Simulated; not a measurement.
# Monolayer InCl: surface electronic structure, part 2 of 3

How far below the vacuum do the levels of monolayer InCl lie, and where along the normal do they sit?

DFT, PBEsol, plane-wave PAW, default files, scalar-relativistic (the session's first sound run).

So far, upper vacuum level less the lowest empty level (Kohn–Sham affinity) (eV): step 3 (relaxing the atoms) 2.50.

## Step 4: Bands by layer

The main run: bands along the zone's path, the projected DOS and the planar potential.

input.yaml

```yaml
crystal:
  lattice:
    - [4.3683854164, 0.0, 0.0]
    - [0.0, 4.345566814, 0.0]
    - [0.0, 0.0, 18.393075698]
  atoms:
    - { symbol: In, position: [0.7584920524, 0.0, 0.5944306405] }
    - { symbol: Cl, position: [0.2575079476, 0.5, 0.5586704951] }
    - { symbol: Cl, position: [0.7575079476, 0.0, 0.4413295049] }
    - { symbol: In, position: [0.2584920524, 0.5, 0.4055693595] }
kpoints:
  mp_grid: { grid: [6, 6, 1] }
scf:
  occupations: { method: fermi_dirac, width: 0.02 }
  n_extra_bands: 8
hamiltonian:
  xc: pbesol
  pseudopotentials: { kind: paw }
output:
  forces: true
  write_potential: true
  volumetric_format: []
  efg: { contact_densities: true }
  dos:
    projected: true
    de: 0.05
    e_range: [-30, 12]
    method: { smearing: { sigma: 0.12, scheme: gaussian } }
  eigenstates:
    kpoints:
      - [0.5, 0.0, 0.0]
      - [0.45833333, 0.0, 0.0]
      - [0.41666667, 0.0, 0.0]
      - [0.375, 0.0, 0.0]
      - [0.33333333, 0.0, 0.0]
      - [0.29166667, 0.0, 0.0]
      # [... 40 more points ...]
      - [0.5, 0.08333333, 0.0]
      - [0.5, 0.04166667, 0.0]
    e_range: [-8.0, 6.0]
    unfold:
      supercell_matrix: [[1, 0, 0], [0, 1, 0], [0, 0, 1]]
      layers:
        axis: 3
        edges: [0.190289, 0.453881, 0.546119, 0.546663, 0.809711]
```

Started as:

```console
> dft run input.yaml --threads 2 --pin off --max-ram 4096MiB --backend cpu --events-out ev --progress --plain --runs-dir out
```

Numbers of over 12 decimals in the logs are rounded to 6 here.

The log of the run:

```text
[...]
In: output.efg is read without spin–orbit coupling, which moves field gradients at and beside such atoms by some per cent and up to a factor of two; PAW files take it under magnetization.noncollinear and magnetization.spin_orbit
[...]
Crystal: 4 atoms, lattice volume = 349.158 Å³
Basis set: ecut = 420 eV, 6853 PW (Γ), exchange–correlation on 60×60×250 points (8 copies of the dense FFT grid, shifted against one another)
Bands: 28, of which v1, the nominal top of the filled ones, is band 20 counted from 1 (19 counted from 0)
Symmetry: 4 space group operations
[...]
k-points: 16 of 36 (time reversal used)
[...]
SCF iter   1: F=—  HF=-13175.251720 eV  |F-HF|=—  |Δ(HF+E_count)|=         —  Δρ=2.47e-3  dr2=3.79e-2  ethr=1.77e-3  ⟨swp⟩=8.4  Hψ=2296  notcnv=0
[...]
SCF iter   7: F=-13175.241256 eV  HF=-13175.241256 eV  |F-HF|=6.59e-9  |Δ(HF+E_count)|=   2.86e-7  Δρ=1.17e-6  dr2=6.81e-9  ethr=2.50e-10  ⟨swp⟩=15.6  Hψ=3534  notcnv=0
SCF 1 converged in 7 iterations: F = -13175.241256 eV  dr2 = 6.81e-9
[...]
NSCF: frozen V_eff on 48 k-points
[...]
SCF converged after 7 iterations
Free energy (F): -13175.241256 eV
[...]
Internal energy: -13175.241256 eV  (E = F + TS)
E sigma→0 (E₀):  -13175.241256 eV
Fermi energy:    -0.683554 eV
[...]
--- Forces (eV/Å), atoms counted from 1 ---
  atom   1  In    -0.00062161    -0.00000000    -0.17250098
  atom   2  Cl     0.00062162     0.00000000     0.00497805
  atom   3  Cl     0.00062162     0.00000000    -0.00497805
  atom   4  In    -0.00062161    -0.00000000     0.17250098
  max |Σ_I F_I| component: 1.02e-8 eV/Å
--- PAW observables at the nuclei: V_zz in 10²¹ V/m², potentials from the cell's mean, atoms counted from 1 ---
  atom   1  In V_zz =    -5.761734   η = 0.0138   by run symmetry: allowed
            electrostatic potential = -7926.807008 V   contact ρ = 1131500.902134 e/Å³
  atom   2  Cl V_zz =    +0.262084   η = 0.3371   by run symmetry: allowed
            electrostatic potential = -1767.901271 V   contact ρ = 24019.568172 e/Å³
  atom   3  Cl V_zz =    +0.262084   η = 0.3371   by run symmetry: allowed
            electrostatic potential = -1767.901271 V   contact ρ = 24019.568172 e/Å³
  atom   4  In V_zz =    -5.761734   η = 0.0138   by run symmetry: allowed
            electrostatic potential = -7926.807008 V   contact ρ = 1131500.902134 e/Å³
--- Band table (eV; the first three rows and the last of 16) ---
  k-point 0: bands = [... 16 lower, -4.4671, -3.9620, -3.9453, -2.3359, 1.1169, 1.8663, 3.3122, 3.7632, ... 4 higher]
  k-point 1: bands = [... 16 lower, -4.4985, -3.9377, -3.2407, -2.3355, 1.3384, 1.8764, 2.7102, 3.0804, ... 4 higher]
  k-point 2: bands = [... 16 lower, -4.2087, -3.9336, -2.4042, -2.2667, 0.9948, 1.5921, 2.0374, 2.6882, ... 4 higher]
  k-point 15: bands = [... 16 lower, -4.5240, -4.5240, -3.0319, -3.0319, 2.2383, 2.2383, 2.6824, 2.6824, ... 4 higher]
```

Wall time 23 s (2 threads of Arm Neoverse V2, shared host); peak memory 0.66 GiB.

Numbers from this step:

```
free energy                                                         : -13175.2413 eV
Fermi energy                                                        : -0.6836 eV
zero of energy                                                      : valence-band maximum
share of occupied states in no projected shell                      : 0.0017 of the occupied states in the window
upper vacuum level less the lowest empty level (Kohn–Sham affinity) : 2.564 eV
gap on the path                                                     : 2.742 eV
```

A(k,E), total over k along the path and E. Zero: valence-band maximum.

Values in eV⁻¹, 12 rows by 16 columns, each cell a mean:
```
2.73 2.15 1.83 0.78 0.70 1.69 2.15 2.72 2.48 1.89 2.16 3.71 3.47 2.07 1.91 2.57
0.66 1.67 1.69 1.34 1.32 1.62 1.76 0.76 0.58 1.37 1.74 0.89 1.03 1.79 1.26 0.55
1.49 0.70 0.28 0.44 0.46 0.29 0.59 1.42 1.58 0.88 0.24 0.14 0.14 0.27 0.98 1.59
0.21 0.15 0.11 0.11 0.11 0.11 0.14 0.21 0.21 0.15 0.10 0.08 0.09 0.11 0.16 0.21
0.34 0.22 0.16 0.15 0.15 0.16 0.21 0.32 0.33 0.20 0.13 0.10 0.10 0.13 0.22 0.34
1.64 1.60 1.05 0.90 0.90 1.00 1.52 1.65 1.64 1.57 0.83 0.39 0.42 0.98 1.62 1.64
0.54 0.66 1.14 0.83 0.74 1.15 0.72 0.53 0.52 0.64 1.30 1.63 1.62 1.17 0.59 0.53
3.16 3.01 2.62 2.67 2.75 2.55 2.95 3.15 3.12 2.46 1.89 1.64 1.69 1.92 2.63 3.15
0.44 0.65 1.39 2.30 2.34 1.61 0.74 0.46 0.50 1.23 1.95 2.55 2.43 1.88 1.04 0.45
0.78 1.17 1.35 1.07 1.06 1.31 1.25 0.87 0.85 1.35 1.75 1.63 1.68 1.72 1.23 0.76
1.17 0.78 0.39 0.20 0.19 0.33 0.69 1.08 1.11 0.63 0.26 0.17 0.17 0.29 0.76 1.19
0.10 0.09 0.07 0.06 0.06 0.07 0.09 0.10 0.10 0.09 0.07 0.06 0.06 0.07 0.09 0.10
```
Columns: k along the path (Å⁻¹) from 0 to 2.88; rows upwards: E (eV) from -6.29 to 5.02.

A(k,E), top over k along the path and E. Zero: valence-band maximum.

Values in eV⁻¹, 12 rows by 16 columns, each cell a mean:
```
1.10 0.87 0.73 0.26 0.23 0.66 0.87 1.10 1.01 0.80 0.93 1.57 1.47 0.89 0.80 1.05
0.28 0.69 0.66 0.51 0.50 0.63 0.72 0.32 0.24 0.57 0.72 0.37 0.43 0.74 0.53 0.23
0.63 0.28 0.11 0.17 0.18 0.11 0.24 0.60 0.67 0.37 0.10 0.06 0.06 0.11 0.41 0.68
0.09 0.06 0.04 0.04 0.04 0.04 0.05 0.09 0.09 0.06 0.04 0.03 0.03 0.04 0.06 0.09
0.14 0.09 0.06 0.06 0.05 0.06 0.08 0.13 0.13 0.08 0.05 0.04 0.04 0.05 0.09 0.14
0.66 0.64 0.41 0.35 0.34 0.39 0.61 0.66 0.67 0.65 0.34 0.16 0.17 0.41 0.67 0.66
0.19 0.24 0.44 0.31 0.28 0.45 0.27 0.19 0.18 0.24 0.52 0.66 0.66 0.47 0.22 0.19
1.03 1.00 0.90 0.98 1.02 0.88 0.98 1.03 1.02 0.81 0.66 0.62 0.63 0.66 0.87 1.03
0.14 0.22 0.47 0.77 0.78 0.55 0.25 0.15 0.16 0.40 0.65 0.85 0.81 0.62 0.34 0.15
0.28 0.41 0.47 0.36 0.35 0.45 0.44 0.31 0.30 0.47 0.60 0.54 0.56 0.59 0.43 0.27
0.42 0.27 0.13 0.07 0.07 0.11 0.24 0.38 0.39 0.22 0.09 0.06 0.06 0.10 0.27 0.42
0.04 0.03 0.02 0.02 0.02 0.02 0.03 0.04 0.04 0.03 0.02 0.02 0.02 0.03 0.03 0.04
```
Columns: k along the path (Å⁻¹) from 0 to 2.88; rows upwards: E (eV) from -6.29 to 5.02.

A(k,E), middle over k along the path and E. Zero: valence-band maximum.

Values in eV⁻¹, 12 rows by 16 columns, each cell a mean:
```
0.48 0.34 0.25 0.12 0.10 0.23 0.33 0.47 0.43 0.28 0.29 0.56 0.51 0.27 0.29 0.45
0.10 0.27 0.32 0.24 0.23 0.31 0.30 0.12 0.09 0.22 0.29 0.14 0.16 0.29 0.20 0.09
0.22 0.12 0.05 0.08 0.08 0.05 0.11 0.21 0.23 0.14 0.04 0.02 0.02 0.04 0.16 0.23
0.04 0.03 0.02 0.02 0.02 0.02 0.03 0.04 0.04 0.03 0.02 0.02 0.02 0.02 0.03 0.04
0.07 0.04 0.03 0.03 0.03 0.03 0.04 0.06 0.06 0.04 0.02 0.02 0.02 0.03 0.04 0.07
0.31 0.31 0.22 0.20 0.21 0.21 0.29 0.31 0.30 0.27 0.14 0.08 0.08 0.17 0.28 0.31
0.16 0.17 0.25 0.19 0.18 0.25 0.18 0.15 0.15 0.16 0.24 0.31 0.30 0.22 0.15 0.15
1.08 1.00 0.81 0.69 0.70 0.77 0.97 1.07 1.07 0.82 0.57 0.40 0.42 0.59 0.88 1.08
0.14 0.21 0.44 0.74 0.76 0.51 0.24 0.15 0.17 0.41 0.65 0.84 0.80 0.63 0.35 0.15
0.22 0.34 0.41 0.35 0.35 0.40 0.36 0.25 0.24 0.40 0.54 0.54 0.55 0.53 0.36 0.22
0.33 0.23 0.12 0.06 0.06 0.10 0.20 0.31 0.32 0.18 0.08 0.05 0.05 0.09 0.22 0.34
0.03 0.03 0.02 0.02 0.02 0.02 0.02 0.03 0.03 0.02 0.02 0.02 0.02 0.02 0.03 0.03
```
Columns: k along the path (Å⁻¹) from 0 to 2.88; rows upwards: E (eV) from -6.29 to 5.02.

Peaks of A(k,E) at the labelled points: for each region the eleven nearest the zero at most, each over 6 % of that point's highest, and the highest may be left out; weight and spread sum the levels within three half widths or 0.3 eV, so near peaks share levels. Peaks of the spectral function, the first 40 of 68 rows:

```
point  weight on  E (eV)  A (1/eV)  weight near the peak  rms spread of levels (eV)
    X      total   -4.55     3.235                     2                          0
    X      total   -2.05     5.661                     4                      0.074
    X      total    0.01     3.274                     2                          0
    X      total    2.83     3.277                     2                          0
    X      total    4.87     5.296                     4                      0.094
    X        top   -4.55     1.153                 0.713                          0
    X        top   -2.03     1.846                   1.3                      0.074
    X        top    0.01     1.327                 0.814                          0
    X        top    2.83     1.398                 0.855                          0
    X        top    4.89     2.157                  1.63                      0.094
    X     middle   -4.55     0.915                 0.565                          0
    X     middle   -2.07     1.951                  1.38                      0.073
    X     middle    0.01     0.605                 0.364                          0
    X     middle    2.83     0.469                 0.283                          0
    X     middle    4.83     0.938                 0.703                      0.093
    Γ      total   -4.03     1.785                     1                          0
    Γ      total   -3.07     2.374                     3                      0.226
    Γ      total   -2.61     4.304                     4                      0.264
    Γ      total   -1.87     3.685                     3                      0.242
    Γ      total   -0.25     1.705                     1                          0
    Γ      total    3.21     1.769                     1                          0
    Γ      total    3.95     1.814                     1                          0
    Γ        top   -4.03     0.595                 0.333                          0
    Γ        top   -3.07     0.739                 0.959                       0.22
    Γ        top   -2.59      1.51                 1.392                      0.258
    Γ        top   -1.87     1.372                 1.177                      0.248
    Γ        top   -0.25     0.653                 0.385                          0
    Γ        top    3.21     0.707                 0.405                          0
    Γ        top    3.95     0.676                 0.376                          0
    Γ     middle   -4.03     0.588                 0.331                          0
    Γ     middle   -3.09     0.887                 1.065                      0.234
    Γ     middle   -2.63     1.268                 1.197                       0.26
    Γ     middle   -1.87     0.913                  0.63                      0.209
    Γ     middle   -0.25     0.392                 0.229                          0
    Γ     middle    3.21     0.299                 0.168                          0
    Γ     middle    3.95     0.324                 0.181                          0
    Y      total   -4.53     3.236                     2                          0
    Y      total   -2.05     5.789                     4                      0.067
    Y      total    0.01     3.275                     2                          0
    Y      total    2.81     3.281                     2                          0
```

The DOS has structure finer than the step of the table below, so its rows give means over 1 eV, whole bins alone (the curve runs from -16.0 to 5.78 eV). Peaks (eV: height): total -14.0: 14.2, -12.8: 69.9, -2.0: 8.98; In 4d -12.8: 69.0; Cl 3p -4.0: 2.78, -2.4: 6.90, -2.0: 8.35, -0.2: 3.09; In 5s -4.3: 2.30, -2.4: 0.488, -0.8: 1.86, -0.2: 3.28; In 5p 3.5: 3.96, 4.5: 6.63, 5.0: 6.20, 5.4: 5.58.

DOS against E, zero at the valence-band maximum; means over each step; values in states/eV/cell:

| E (eV) | total | In 4d | Cl 3p | In 5s | In 5p | Cl 3s |
| --- | --- | --- | --- | --- | --- | --- |
| -15 | 0.00113 | 0 | 0 | 6.0e-5 | 9.6e-5 | 9.6e-4 |
| -14 | 4.00 | 0.350 | 0.00235 | 0.0493 | 0.279 | 3.32 |
| -13 | 19.9 | 19.6 | 0.0250 | 0.00257 | 0.0215 | 0.320 |
| -12 | 0.0712 | 0.0620 | 6.9e-5 | 4.2e-5 | 3.5e-4 | 0.00864 |
| -11 | 0 | 0 | 0 | 0 | 0 | 0 |
| -10 | 0 | 0 | 0 | 0 | 0 | 0 |
| -9 | 0 | 0 | 0 | 0 | 0 | 0 |
| -8 | 0 | 0 | 0 | 0 | 0 | 0 |
| -7 | 0 | 0 | 0 | 0 | 0 | 0 |
| -6 | 0 | 0 | 0 | 0 | 0 | 0 |
| -5 | 0.411 | 4.0e-4 | 0.217 | 0.185 | 0.00688 | 0.00190 |
| -4 | 3.39 | 0.00353 | 1.79 | 1.35 | 0.183 | 0.0525 |
| -3 | 2.59 | 0.00561 | 2.01 | 0.203 | 0.354 | 0.0127 |
| -2 | 5.66 | 0.0142 | 5.09 | 0.119 | 0.406 | 0.00857 |
| -1 | 1.48 | 9.1e-4 | 0.620 | 0.737 | 0.104 | 0.00994 |
| 0 | 2.46 | 9.1e-4 | 1.04 | 1.14 | 0.262 | 0.00989 |
| 1 | 0 | 0 | 0 | 0 | 0 | 0 |
| 2 | 3.5e-4 | 0 | 2.0e-5 | 0 | 2.9e-4 | 3.2e-5 |
| 3 | 1.86 | 3.1e-4 | 0.0757 | 0.0481 | 1.57 | 0.113 |
| 4 | 3.54 | 8.9e-4 | 0.326 | 0.0737 | 2.88 | 0.0925 |
| 5 | 5.84 | 9.7e-4 | 0.596 | 0.0565 | 4.65 | 0.0381 |

This run's widths, added to any smearing of the DOS itself: Gaussian 0.6 eV, Lorentzian 0.1 eV plus 0.08 an eV of depth. Table of intensity by binding energy, zero at the valence-band maximum; values in % of the maximum within 13 eV:

```csv
binding energy (eV),21.2 eV,40.8 eV,60 eV,1486.7 eV,9251.7 eV
-1,1.18,0.235,0.244,0.350,1.09
0,22.9,1.09,1.20,4.20,31.0
1,19.5,0.918,1.07,3.15,20.6
2,95.3,2.28,3.43,6.78,9.78
3,42.9,1.40,1.84,3.91,10.9
4,31.3,1.49,1.75,4.84,29.1
5,8.19,0.882,0.952,1.80,8.69
6,1.50,0.859,0.870,1.03,2.10
7,0.704,1.13,1.14,1.23,1.78
8,0.422,1.63,1.63,1.71,2.14
9,0.285,2.56,2.56,2.64,3.08
10,0.206,4.62,4.61,4.72,5.23
11,0.157,10.7,10.7,10.8,11.4
12,-,40.6,40.6,40.6,40.6
13,-,96.5,96.4,96.9,98.5
14,-,29.1,28.6,34.3,61.2
15,-,9.30,9.10,11.3,21.8
16,-,-,-,-,-
```

Maxima picked by a test of local sharpness, so broad peaks and shoulders can be missing; peaks within 0.45 eV of a curve's cut are left out. Valence peaks, by row:

```csv
photon energy (eV),binding energy (eV),height (% of the maximum within 13 eV),main shell,its share (%)
21.2,4.093,31.75,Cl 3p,98.49
21.2,2.143,100,Cl 3p,98.76
21.2,0.2934,31.37,Cl 3p,96.78
40.8,12.84,100,In 4d,99.22
60,12.84,100,In 4d,99.42
1487,12.84,100,In 4d,97.15
1487,4.143,5.031,In 5s,45.18
1487,2.193,7.232,Cl 3p,81.19
1487,0.2934,5.716,In 5s,56.76
9252,12.89,100,In 4d,85.89
9252,4.193,31.25,In 5s,88.95
9252,2.443,12.66,In 5s,47.96
9252,0.2934,42.91,In 5s,91.8
```

From the valence-band maximum. The planar mean, electrostatic potential by z:

z (Å), planar mean, electrostatic potential (eV) and a bar from the least value:
```
      0.0       5.31 ##############################
      0.5       5.31 ##############################
      1.0       5.31 ##############################
      1.5       5.31 ##############################
      2.0       5.31 ##############################
      2.5       5.31 ##############################
      3.0       5.31 ##############################
      3.5       5.31 ##############################
      4.0       5.30 ##############################
      4.5       5.30 ##############################
      5.0       5.27 ##############################
      5.5       5.15 ##############################
      6.0       4.73 #############################
      6.5       3.16 #########################
      7.0      -1.14 ##############
      7.5      -5.15 ###
      8.0      -6.00 #
      8.5      -0.84 ##############
      9.0       4.01 ###########################
      9.5       3.35 #########################
     10.0      -2.14 ###########
     10.5      -6.42 
     11.0      -4.28 #####
     11.5      -0.18 ################
     12.0       3.69 ##########################
     12.5       4.88 #############################
     13.0       5.19 ##############################
     13.5       5.28 ##############################
     14.0       5.30 ##############################
     14.5       5.30 ##############################
     15.0       5.31 ##############################
     15.5       5.31 ##############################
     16.0       5.31 ##############################
     16.5       5.31 ##############################
     17.0       5.31 ##############################
     17.5       5.31 ##############################
     18.0       5.31 ##############################
```

Shapes are the site's partial DOS without matrix elements, which overweights lines from ligand s bands. Intensity against emission energy less the core level's binding energy, zero at the valence-band maximum; read off at these points; values in % of the unpolarised maximum:

```csv
emission energy less the core level's binding energy (eV),Cl K-beta,"Cl K-beta, E along x","Cl K-beta, E along y","Cl K-beta, E along z","Cl L2,3"
-16.00,0.243,0.238,0.238,0.254,10.5
-15.50,0.271,0.263,0.263,0.285,18.0
-15.00,0.307,0.296,0.295,0.329,35.6
-14.50,0.357,0.341,0.340,0.391,73.5
-14.00,0.426,0.403,0.402,0.472,99.4
-13.50,0.523,0.494,0.492,0.582,67.3
-13.00,0.623,0.587,0.585,0.698,38.7
-12.50,0.634,0.600,0.598,0.705,25.0
-12.00,0.595,0.571,0.570,0.644,14.0
-11.50,0.590,0.574,0.573,0.624,8.24
-11.00,0.625,0.613,0.612,0.651,5.44
-10.50,0.688,0.677,0.675,0.712,3.89
-10.00,0.776,0.764,0.763,0.800,2.93
-9.50,0.891,0.878,0.876,0.918,2.29
-9.00,1.04,1.03,1.02,1.07,1.85
-8.50,1.24,1.22,1.22,1.28,1.52
-8.00,1.51,1.48,1.48,1.56,1.28
-7.50,1.88,1.84,1.84,1.96,1.10
-7.00,2.43,2.37,2.36,2.54,0.953
-6.50,3.29,3.20,3.18,3.48,0.846
-6.00,4.79,4.65,4.61,5.13,0.773
-5.50,7.90,7.60,7.51,8.59,0.753
-5.00,15.5,14.7,14.5,17.2,0.918
-4.50,29.7,27.9,27.7,33.6,1.91
-4.00,38.5,36.6,36.6,42.4,3.15
-3.50,42.0,42.0,41.9,42.0,2.46
-3.00,59.0,60.7,60.3,56.0,1.28
-2.50,89.5,89.4,89.4,89.5,1.13
-2.22,99.7,101,101,97.4,1.07
-2.12,99.6,101,102,95.6,0.995
-2.00,95.9,98.5,99.3,90.0,0.880
-1.50,56.4,59.1,60.0,50.2,0.641
-1.00,34.9,36.2,36.4,32.1,0.989
-0.50,34.3,34.0,33.9,35.1,1.12
0.00,26.6,25.2,25.0,29.6,0.874
0.50,11.2,10.9,10.8,12.0,0.280
1.00,5.52,5.44,5.42,5.69,0.224
```

Sums over each group's atoms; left-over states aren't shared out by site. Site centres, by row:

```
       group  element  shell  occupied states  centre of occupied part (eV)  centre up to the window's top (eV)
     layer 1       In     5s            1.893                        -2.353                              -2.062
     layer 1       In     5p           0.8083                        -4.348                               3.169
     layer 1       In     4d            9.998                        -12.86                              -12.86
     layer 2       Cl     3s             1.87                        -13.65                              -12.59
     layer 2       Cl     3p            5.395                        -2.394                              -1.781
     layer 3       Cl     3s             1.87                        -13.65                              -12.59
     layer 3       Cl     3p            5.395                        -2.394                              -1.781
other layers       In     5s            1.893                        -2.353                              -2.062
other layers       In     5p           0.8083                        -4.348                               3.169
other layers       In     4d            9.998                        -12.86                              -12.86
```

Window up to 5.8 eV. Shell moments, by row:

```
element  shell  occupied states an atom  centre of occupied part (eV)  rms width of occupied part (eV)  centre up to the window's top (eV)  rms width up to the window's top (eV)
     In     5s                    1.893                        -2.353                            2.274                              -2.062                                  2.595
     In     5p                   0.8083                        -4.348                            4.744                               3.169                                  3.657
     In     4d                    9.998                        -12.86                           0.4167                              -12.86                                 0.4545
     Cl     3s                     1.87                        -13.65                             1.78                              -12.59                                  4.516
     Cl     3p                    5.395                        -2.394                             1.26                              -1.781                                  2.325
```

Recipe: projected DOS times atomic cross section and asymmetry factor (linear light, 30° from the polarisation), occupied states only, Fermi edge at 77 K, a Lorentzian width of 0.1 eV growing by 0.08 eV per eV of binding energy, and a resolution of 0.6 eV. Each atom is damped by exp[−depth/(λ cos θ)], θ = 0° from the normal, λ from the universal curve. Curves are cut 10 eV under the photon energy, above any shell that the free atom's threshold puts out of reach, or at the lower edge of the window: 11.2 eV at 21.2 eV, 16 eV at 40.8 eV, 16 eV at 60 eV, 16 eV at 1486.7 eV and 16 eV at 9251.7 eV. Matrix elements of the solid and inelastic losses aren't modelled, nor non-dipole terms, which matter above 3 keV.

[end of part 2 of 3]

[Logs are printed without paths, hosts, clocks, repeated set-up lines and the standing remarks that a program may print on its own settings, such as how far it seeks lower states.]

[Hosts, paths, dates, database ids (printed as entryN), source tags and the programs' standing remarks are cut or masked in the printed files.]

[Maps of the electrostatic potential energy from the program leave out the sawtooth potential of an applied field or a dipole correction, so their vacuum need not be flat; work functions include it.]
